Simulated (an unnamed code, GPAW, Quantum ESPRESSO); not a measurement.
# Angle-resolved view of monolayer CdCl2, part 5 of 7

Aim: the bands that angle-resolved photoemission would see on monolayer CdCl2, and the vacuum level. Spin–orbit coupling is left out of the bands unless a step names it.

unnamed code, Quantum ESPRESSO 7.5 and GPAW 26.7.0; DFT, LDA, plane-wave PAW, default files, scalar-relativistic (the session's first sound run).

So far. Step 4 (Layer-resolved bands, DOS and potential): The largest force component on a free atom is 0.068 eV/Å. The relaxation held a dispersion term that this run leaves out, so the two needn't agree; the term doesn't enter the levels.

**7. Projected DOS and spectra**

Level of this step: DFT, LDA, plane waves, ultrasoft GBRV pseudopotentials, scalar-relativistic (Quantum ESPRESSO).

projwfc.x splits the states by atom and shell, which the spectra need, since each shell has its own cross section.

File projwfc.in:

```
&projwfc
  prefix = 'pes'
  outdir = './tmp'
  filpdos = 'pes'
  ngauss = 0
  degauss = 0.00882
  DeltaE = 0.05
  Emin = -32.39
  Emax = 9.61
/
```

Started as:

```
$ OMP_NUM_THREADS=1 mpirun -n 4 projwfc.x -in projwfc.in > projwfc.out
```

The program printed:

```text
[banner, memory and clock lines left out]
Program PROJWFC v.7.5 starts

          URL

     ./tmp/pes.save/

     IMPORTANT: XC functional enforced from input :
     Exchange-correlation= PZ
                           (   1   1   0   0   0   0   0)
     Any further DFT definition will be discarded
     Please, verify this is what you really want

     negative rho (up, down):  4.945E-02 0.000E+00

     Gaussian broadening (read from input): ngauss,degauss=   0    0.008820

     Calling projwave ....
     one sub-group per band group will be used

     linear algebra parallelized on   4 procs

  Problem Sizes
  natomwfc =           17
  nx       =            9
  nbnd     =           21
  nkstot   =           15
  npwx     =         1857
  nkb      =           54

     Atomic states used for projection
     (read from pseudopotential files):

     state #   1: atom   1 (Cl ), wfc  1 (l=0 m= 1)
     state #   2: atom   1 (Cl ), wfc  2 (l=1 m= 1)
     state #   3: atom   1 (Cl ), wfc  2 (l=1 m= 2)
     state #   4: atom   1 (Cl ), wfc  2 (l=1 m= 3)
     state #   5: atom   2 (Cd ), wfc  1 (l=2 m= 1)
     state #   6: atom   2 (Cd ), wfc  1 (l=2 m= 2)
     state #   7: atom   2 (Cd ), wfc  1 (l=2 m= 3)
     state #   8: atom   2 (Cd ), wfc  1 (l=2 m= 4)
     state #   9: atom   2 (Cd ), wfc  1 (l=2 m= 5)
     state #  10: atom   2 (Cd ), wfc  2 (l=0 m= 1)
     state #  11: atom   2 (Cd ), wfc  3 (l=1 m= 1)
     state #  12: atom   2 (Cd ), wfc  3 (l=1 m= 2)
     state #  13: atom   2 (Cd ), wfc  3 (l=1 m= 3)
     state #  14: atom   3 (Cl ), wfc  1 (l=0 m= 1)
     state #  15: atom   3 (Cl ), wfc  2 (l=1 m= 1)
     state #  16: atom   3 (Cl ), wfc  2 (l=1 m= 2)
     state #  17: atom   3 (Cl ), wfc  2 (l=1 m= 3)

 k =   0.0000000000  0.0000000000  0.0000000000
==== e(   1) =   -18.31536 eV ====
     psi = 0.421*[#   1]+0.421*[#  14]+0.151*[#  10]+0.003*[#   2]+0.003*[#  15]

    |psi|^2 = 0.999
==== e(   2) =   -18.05409 eV ====
     psi = 0.402*[#   1]+0.402*[#  14]+0.160*[#  11]+0.033*[#   8]+0.001*[#   2]
          +0.001*[#  15]
    |psi|^2 = 0.999
==== e(   3) =   -11.43691 eV ====
     psi = 0.453*[#   6]+0.453*[#   7]+0.042*[#   4]+0.042*[#  16]+0.003*[#   3]
          +0.003*[#  17]
    |psi|^2 = 0.997
==== e(   4) =   -11.43691 eV ====
     psi = 0.453*[#   6]+0.453*[#   7]+0.042*[#   4]+0.042*[#  16]+0.003*[#   3]
          +0.003*[#  17]
    |psi|^2 = 0.997
==== e(   5) =   -11.26726 eV ====
     psi = 0.887*[#   8]+0.036*[#   2]+0.036*[#  15]+0.016*[#  11]+0.011*[#   1]
          +0.011*[#  14]
    |psi|^2 = 0.997
==== e(   6) =   -11.17237 eV ====
     psi = 0.950*[#   5]+0.018*[#   2]+0.018*[#  15]+0.009*[#  10]
    |psi|^2 = 0.996
==== e(   7) =   -10.85744 eV ====
     psi = 0.999*[#   9]
    |psi|^2 = 0.999
==== e(   8) =    -7.62635 eV ====
     psi = 0.340*[#   2]+0.340*[#  15]+0.202*[#  10]+0.045*[#   5]+0.034*[#   1]
          +0.034*[#  14]
    |psi|^2 = 0.996
==== e(   9) =    -5.73228 eV ====
     psi = 0.260*[#   4]+0.260*[#  16]+0.174*[#   3]+0.174*[#  17]+0.049*[#  12]
          +0.049*[#  13]+0.017*[#   6]+0.017*[#   7]
    |psi|^2 = 0.998
==== e(  10) =    -5.73228 eV ====
     psi = 0.260*[#   4]+0.260*[#  16]+0.174*[#   3]+0.174*[#  17]+0.049*[#  12]
          +0.049*[#  13]+0.017*[#   6]+0.017*[#   7]
    |psi|^2 = 0.998
==== e(  11) =    -5.37945 eV ====
     psi = 0.461*[#   2]+0.461*[#  15]+0.073*[#   8]+0.002*[#  11]
    |psi|^2 = 0.997
==== e(  12) =    -4.72532 eV ====
     psi = 0.305*[#   3]+0.305*[#  17]+0.165*[#   4]+0.165*[#  16]+0.030*[#   6]
          +0.030*[#   7]
    |psi|^2 = 0.999
==== e(  13) =    -4.72532 eV ====
     psi = 0.305*[#   3]+0.305*[#  17]+0.165*[#   4]+0.165*[#  16]+0.030*[#   6]
          +0.030*[#   7]
    |psi|^2 = 0.999
==== e(  14) =    -1.16472 eV ====
     psi = 0.613*[#  10]+0.127*[#   2]+0.127*[#  15]+0.042*[#   1]+0.042*[#  14]

    |psi|^2 = 0.951
==== e(  15) =     1.13199 eV ====
     psi = 0.766*[#  11]+0.080*[#   1]+0.080*[#  14]+0.005*[#   8]
    |psi|^2 = 0.931
==== e(  16) =     2.77677 eV ====
     psi = 0.006*[#  10]+0.001*[#   2]+0.001*[#  15]
    |psi|^2 = 0.010
[...]
psi = 0.007*[#  10]+0.003*[#   2]+0.003*[#  15]
[...]
psi = 0.006*[#  11]
[...]
psi = 0.378*[#  12]+0.378*[#  13]+0.030*[#   4]+0.030*[#  16]+0.016*[#   3]
          +0.016*[#  17]
[...]
k =   0.0000000000  0.1250000000  0.0000000000
[...]
psi = 0.418*[#   1]+0.418*[#  14]+0.130*[#  10]+0.012*[#  12]+0.012*[#  13]
          +0.002*[#   2]+0.002*[#  15]+0.001*[#   6]+0.001*[#   7]
[...]
psi = 0.404*[#   1]+0.404*[#  14]+0.148*[#  11]+0.030*[#   8]+0.003*[#  12]
          +0.003*[#  13]+0.002*[#   6]+0.002*[#   7]+0.001*[#   2]+0.001*[#  15]

[...]
psi = 0.354*[#   6]+0.354*[#   7]+0.143*[#   8]+0.053*[#   5]+0.037*[#   4]
          +0.037*[#  16]+0.004*[#   2]+0.004*[#  15]+0.003*[#   3]+0.003*[#  17]
          +0.001*[#  10]
[...]
psi = 0.453*[#   6]+0.453*[#   7]+0.042*[#   4]+0.042*[#  16]+0.003*[#   3]
          +0.003*[#  17]
[...]
+0.014*[#  11]+0.012*[#   1]+0.012*[#  14]+0.004*[#   5]+0.004*[#   4]
          +0.004*[#  16]+0.001*[#  10]
[...]
+0.014*[#  15]+0.007*[#  10]+0.001*[#  12]+0.001*[#  13]
[...]
psi = 0.996*[#   9]+0.001*[#   3]+0.001*[#  17]
[...]
+0.033*[#   5]+0.022*[#   4]+0.022*[#  16]+0.002*[#   6]+0.002*[#   7]
          +0.002*[#  12]+0.002*[#  13]
[...]
+0.054*[#  13]+0.033*[#   2]+0.033*[#  15]+0.018*[#  11]+0.016*[#   6]
          +0.016*[#   7]+0.006*[#   5]+0.004*[#  10]+0.002*[#   8]+0.001*[#   1]
          +0.001*[#  14]
[...]
+0.047*[#  13]+0.018*[#   6]+0.018*[#   7]+0.001*[#   9]
[...]
+0.006*[#  11]+0.001*[#   3]+0.001*[#  17]
[...]
+0.039*[#  15]+0.027*[#   6]+0.027*[#   7]+0.003*[#  10]+0.002*[#   5]
          +0.001*[#  11]
[...]
+0.027*[#   7]+0.001*[#   9]
[...]
+0.020*[#  12]+0.020*[#  13]+0.012*[#   4]+0.012*[#  16]+0.004*[#   3]
          +0.004*[#  17]+0.003*[#  11]
[...]
+0.004*[#   8]+0.002*[#  10]+0.001*[#   3]+0.001*[#  17]
[...]
+0.001*[#   2]+0.001*[#  15]
[...]
+0.002*[#   3]+0.002*[#  17]
[...]
+0.005*[#   3]+0.005*[#  17]+0.002*[#   2]+0.002*[#  15]
[...]
+0.007*[#  10]+0.002*[#   5]+0.002*[#   8]
[...]
+0.003*[#   3]+0.003*[#  14]+0.003*[#  17]
[...]
psi = 0.385*[#  12]+0.385*[#  13]+0.029*[#   4]+0.029*[#  16]
[...]
psi = 0.001*[#   2]+0.001*[#  15]
[...]
psi = 0.008*[#  11]+0.004*[#  10]
[...]
k =   0.1250000000  0.1250000000  0.0000000000
[...]
+0.003*[#   6]+0.003*[#   7]+0.002*[#   2]+0.002*[#  15]
[...]
psi = 0.988*[#   9]+0.004*[#   5]+0.002*[#   3]+0.002*[#  17]
[...]
+0.011*[#   5]+0.008*[#  10]+0.003*[#   9]
[...]
+0.003*[#   9]+0.001*[#   1]+0.001*[#  14]
[...]
k =   0.1250000000  0.2500000000  0.0000000000
[...]
+0.002*[#  10]+0.001*[#   1]+0.001*[#  14]
[...]
+0.004*[#   5]+0.004*[#  12]+0.004*[#  13]
[...]
k =   0.1250000000  0.3750000000  0.0000000000
[...]
+0.002*[#  10]+0.001*[#   3]+0.001*[#  17]
[...]
k =   0.1250000000 -0.5000000000  0.0000000000
[...]
psi = 0.489*[#   3]+0.489*[#  17]+0.016*[#   9]
[...]
k =   0.2500000000  0.2500000000  0.0000000000
[...]
k =   0.2500000000  0.3750000000  0.0000000000
[...]
+0.002*[#  12]+0.002*[#  13]+0.002*[#   5]+0.001*[#  11]
[...]
+0.018*[#  16]+0.006*[#  11]+0.002*[#   6]+0.002*[#   7]
[...]
psi = 0.006*[#  11]
[...]
+0.015*[#  12]+0.015*[#  13]+0.002*[#   2]+0.002*[#  15]
[...]
k =   0.2500000000 -0.5000000000  0.0000000000
[...]
+0.010*[#  13]+0.004*[#   1]+0.004*[#  14]+0.001*[#   5]
[...]
+0.019*[#   7]+0.007*[#   9]+0.002*[#  12]+0.002*[#  13]
[...]
+0.001*[#   5]
[...]
psi = 0.001*[#   3]+0.001*[#  12]+0.001*[#  13]+0.001*[#  17]
[...]
+0.006*[#  13]
[...]
psi = 0.003*[#  12]+0.003*[#  13]
[...]
k =   0.3750000000  0.3750000000  0.0000000000
[...]
+0.018*[#   7]+0.015*[#  10]+0.001*[#   2]+0.001*[#  15]
[...]
+0.001*[#  13]
[...]
+0.004*[#   1]+0.004*[#  14]+0.002*[#   6]+0.002*[#   7]
[...]
+0.001*[#  14]+0.001*[#  11]
[...]
+0.003*[#  17]+0.002*[#   5]
[...]
+0.001*[#   2]+0.001*[#  15]
[...]
psi = 0.004*[#  10]
[...]
psi = 0.009*[#  10]
[...]
psi = 0.037*[#  11]+0.008*[#   4]+0.008*[#  16]
[...]
k =   0.3750000000 -0.5000000000  0.0000000000
[...]
+0.001*[#  15]
[...]
+0.001*[#  12]+0.001*[#  13]
[...]
+0.003*[#  14]
[...]
+0.018*[#  15]+0.009*[#   9]+0.004*[#  12]+0.004*[#  13]
[...]
+0.015*[#  14]+0.012*[#   2]+0.012*[#  15]+0.002*[#  12]+0.002*[#  13]

[...]
+0.026*[#  15]+0.007*[#  11]+0.005*[#   1]+0.005*[#  14]+0.003*[#   6]
[...]
+0.008*[#  13]+0.007*[#   6]+0.007*[#   7]+0.006*[#  10]+0.002*[#   2]
          +0.002*[#   5]+0.002*[#  15]
[...]
+0.066*[#  13]+0.012*[#   9]+0.008*[#   1]+0.008*[#  14]+0.005*[#   6]
          +0.005*[#   7]
[...]
+0.030*[#  16]+0.014*[#   6]+0.014*[#   7]+0.013*[#   8]+0.008*[#   5]
[...]
+0.004*[#   6]+0.004*[#   7]
[...]
+0.024*[#   2]+0.024*[#  15]+0.009*[#   1]+0.009*[#  14]+0.002*[#   5]

[...]
+0.033*[#  14]+0.010*[#   3]+0.010*[#  17]+0.004*[#   6]+0.004*[#   7]

[...]
+0.024*[#   4]+0.024*[#  16]+0.019*[#   1]+0.019*[#  14]+0.011*[#  11]
          +0.003*[#   6]+0.003*[#   7]
[...]
+0.001*[#  15]+0.001*[#   9]
[...]
psi = 0.004*[#  12]+0.004*[#  13]+0.002*[#   2]+0.002*[#  15]
[...]
psi = 0.055*[#  11]+0.026*[#  10]+0.008*[#   4]+0.008*[#  16]
[...]
k =  -0.5000000000 -0.5000000000  0.0000000000
[...]
+0.022*[#   7]+0.001*[#   2]+0.001*[#  15]
[...]
+0.022*[#   7]+0.001*[#   2]+0.001*[#  15]
[...]
psi = 0.945*[#   9]+0.026*[#   3]+0.026*[#  17]
[...]
psi = 0.905*[#   5]+0.039*[#   4]+0.039*[#  16]+0.016*[#  10]
[...]
psi = 0.946*[#   8]+0.023*[#   4]+0.023*[#  16]+0.005*[#  11]
[...]
psi = 0.458*[#   6]+0.458*[#   7]+0.020*[#   1]+0.020*[#  14]+0.018*[#   2]
          +0.018*[#  15]+0.004*[#  12]+0.004*[#  13]
[...]
psi = 0.458*[#   6]+0.458*[#   7]+0.020*[#   1]+0.020*[#  14]+0.018*[#   2]
          +0.018*[#  15]+0.004*[#  12]+0.004*[#  13]
[...]
psi = 0.313*[#   4]+0.313*[#  16]+0.277*[#  10]+0.092*[#   5]
[...]
psi = 0.381*[#   4]+0.381*[#  16]+0.185*[#  11]+0.051*[#   8]
[...]
psi = 0.410*[#   2]+0.410*[#  15]+0.066*[#  12]+0.066*[#  13]+0.015*[#   6]
          +0.015*[#   7]+0.007*[#   1]+0.007*[#  14]
[...]
psi = 0.410*[#   2]+0.410*[#  15]+0.066*[#  12]+0.066*[#  13]+0.015*[#   6]
          +0.015*[#   7]+0.007*[#   1]+0.007*[#  14]
[...]
psi = 0.471*[#   3]+0.471*[#  17]+0.053*[#   9]
[...]
psi = 0.499*[#   3]+0.499*[#  17]
[...]
==== e(  14) =     1.25250 eV ====
     psi = 0.620*[#  10]+0.142*[#   4]+0.142*[#  16]+0.002*[#   5]
    |psi|^2 = 0.906
==== e(  15) =     1.64768 eV ====
     psi = 0.325*[#  12]+0.325*[#  13]+0.059*[#   2]+0.059*[#  15]+0.032*[#   1]
          +0.032*[#  14]+0.005*[#   6]+0.005*[#   7]
    |psi|^2 = 0.843
==== e(  16) =     1.64768 eV ====
     psi = 0.325*[#  12]+0.325*[#  13]+0.059*[#   2]+0.059*[#  15]+0.032*[#   1]
          +0.032*[#  14]+0.005*[#   6]+0.005*[#   7]
    |psi|^2 = 0.843
==== e(  17) =     4.48089 eV ====
     psi = 0.003*[#   3]+0.003*[#  17]+0.001*[#   9]
    |psi|^2 = 0.006
==== e(  18) =     6.31461 eV ====
     psi = 0.026*[#  12]+0.026*[#  13]+0.007*[#   2]+0.007*[#  15]+0.003*[#   1]
          +0.003*[#  14]
    |psi|^2 = 0.072
==== e(  19) =     6.31466 eV ====
     psi = 0.026*[#  12]+0.026*[#  13]+0.007*[#   2]+0.007*[#  15]+0.003*[#   1]
          +0.003*[#  14]
    |psi|^2 = 0.072
==== e(  20) =     6.34904 eV ====
     psi = 0.011*[#  11]+0.006*[#   4]+0.006*[#  16]
    |psi|^2 = 0.023
==== e(  21) =     7.07988 eV ====
     psi = 0.058*[#  10]+0.005*[#   4]+0.005*[#  16]
    |psi|^2 = 0.068

Lowdin Charges:

     Atom #   1: total charge =   7.0957, s =  1.7912,
     Atom #   1: total charge =   7.0957, p =  5.3045, pz=  1.7478, px=  1.9127, py=  1.6440,
     Atom #   1: total charge =   7.0957, d =  0.0000, dz2=  0.0000, dxz=  0.0000, dyz=  0.0000, dx2-y2=  0.0000, dxy=  0.0000,
     Atom #   2: total charge =  11.7447, s =  0.6433,
     Atom #   2: total charge =  11.7447, p =  1.1437, pz=  0.3993, px=  0.3722, py=  0.3722,
     Atom #   2: total charge =  11.7447, d =  9.9577, dz2=  1.9941, dxz=  1.9885, dyz=  1.9885, dx2-y2=  1.9901, dxy=  1.9966,
     Atom #   3: total charge =   7.0957, s =  1.7912,
     Atom #   3: total charge =   7.0957, p =  5.3045, pz=  1.7478, px=  1.6440, py=  1.9127,
     Atom #   3: total charge =   7.0957, d =  0.0000, dz2=  0.0000, dxz=  0.0000, dyz=  0.0000, dx2-y2=  0.0000, dxy=  0.0000,
     Spilling Parameter:   0.0025
```

Numbers from this step:

```yaml
gap_from_the_dos_mesh: 3.561 eV
share_of_occupied_states_in_no_projected_shell: 0.003 of the occupied states in the window
```

The DOS has structure finer than the step of the table below, so its rows give means over 1 eV, whole bins alone (the curve runs from -13.9 to 9.58 eV). Peaks (eV: height): total -13.3: 11.8, -6.2: 15.8, -0.8: 8.64, 9.1: 5.81; Cl 3p -3.5: 2.18, -2.1: 2.66, -0.8: 7.86, -0.2: 4.37; Cd 4d -6.2: 14.9; Cd 5p -13.2: 1.23, 7.0: 2.16, 7.5: 2.65, 8.2: 0.994; Cd 5s -3.5: 0.816, 4.7: 0.685, 5.1: 1.04, 5.6: 0.716.

DOS against E, zero at the valence-band maximum; means over each step; values in states/eV/cell:

```
E (eV)    total    Cl 3p    Cd 4d    Cd 5p    Cd 5s    Cl 3s
   -13     3.58   0.0116    0.114    0.357   0.0862     3.01
   -12        0        0        0        0        0        0
   -11        0        0        0        0        0        0
   -10        0        0        0        0        0        0
    -9        0        0        0        0        0        0
    -8        0        0        0        0        0        0
    -7     3.50    0.282     3.18  0.00589   0.0115   0.0116
    -6     6.50    0.233     6.12   0.0321   0.0119   0.0851
    -5        0        0        0        0        0        0
    -4    0.621    0.404   0.0175   0.0336    0.149   0.0128
    -3     1.38    0.915   0.0470   0.0298    0.321   0.0644
    -2     2.31     1.79   0.0773    0.394  0.00849   0.0286
    -1     5.91     5.28    0.314    0.263   0.0147   0.0184
     0     1.78     1.69   0.0779  0.00517  0.00152  0.00146
     1        0        0        0        0        0        0
     2        0        0        0        0        0        0
     3  0.00893  0.00227        0   3.3e-6  0.00547   7.4e-4
     4    0.398    0.109   5.9e-5   0.0262    0.216   0.0326
     5     1.08    0.300   6.9e-4   0.0933    0.587   0.0676
     6    0.800    0.169  0.00307    0.247    0.273   0.0475
     7     2.49    0.331   0.0118     1.49   0.0892    0.129
     8     2.25    0.135  0.00495    0.721   0.0521   0.0268
     9     3.80   0.0727  0.00269    0.486   0.0310   0.0243
```

Maxima picked by a test of local sharpness, so broad peaks and shoulders can be missing; peaks within 0.45 eV of a curve's cut are left out. Valence peaks, by row:

```
photon energy (eV)  binding energy (eV)  height (% of the maximum within 13 eV)  main shell  its share (%)
              21.2                  6.4                                   24.36       Cd 4d          70.31
              21.2                 3.35                                   21.02       Cl 3p          98.34
              21.2               0.8497                                     100       Cl 3p          98.97
               100                 13.3                                    40.6       Cl 3s          97.61
               100                  6.4                                   60.35       Cd 4d          85.71
               100                 3.35                                   23.05       Cl 3p          87.96
               100               0.8497                                     100       Cl 3p           97.1
              1487                 13.3                                   19.86       Cl 3s          92.01
              1487                 6.35                                     100       Cd 4d          98.41
              1487                 3.35                                   5.561       Cl 3p          42.05
              1487               0.8497                                   16.32       Cl 3p          68.61
              8048                 13.3                                   86.23       Cl 3s          95.24
              8048                 6.35                                     100       Cd 4d          95.48
              8048                 3.35                                   16.72       Cd 5s           63.4
              8048               0.8997                                   14.86       Cl 3p           54.7
```

Spectra as before, but with a recipe of its own (widths, and in some runs the light), which changes peak heights and what is resolved: Gaussian 0.6 eV, Lorentzian 0.05 eV plus 0.05 times the binding energy, linear light, analyser at 30°, emission 75° from the normal, Fermi edge at 300 K; some photon energies differ too.

[end of part 5 of 7]

[Logs are printed without paths, hosts, clocks, repeated set-up lines and the standing remarks that a program may print on its own settings, such as how far it seeks lower states.]

[Hosts, paths, dates, database ids (printed as entryN), source tags and the programs' standing remarks are cut or masked in the printed files.]

[Maps of the electrostatic potential energy from the unnamed code leave out the sawtooth potential of an applied field or a dipole correction, so their vacuum need not be flat; work functions include it.]
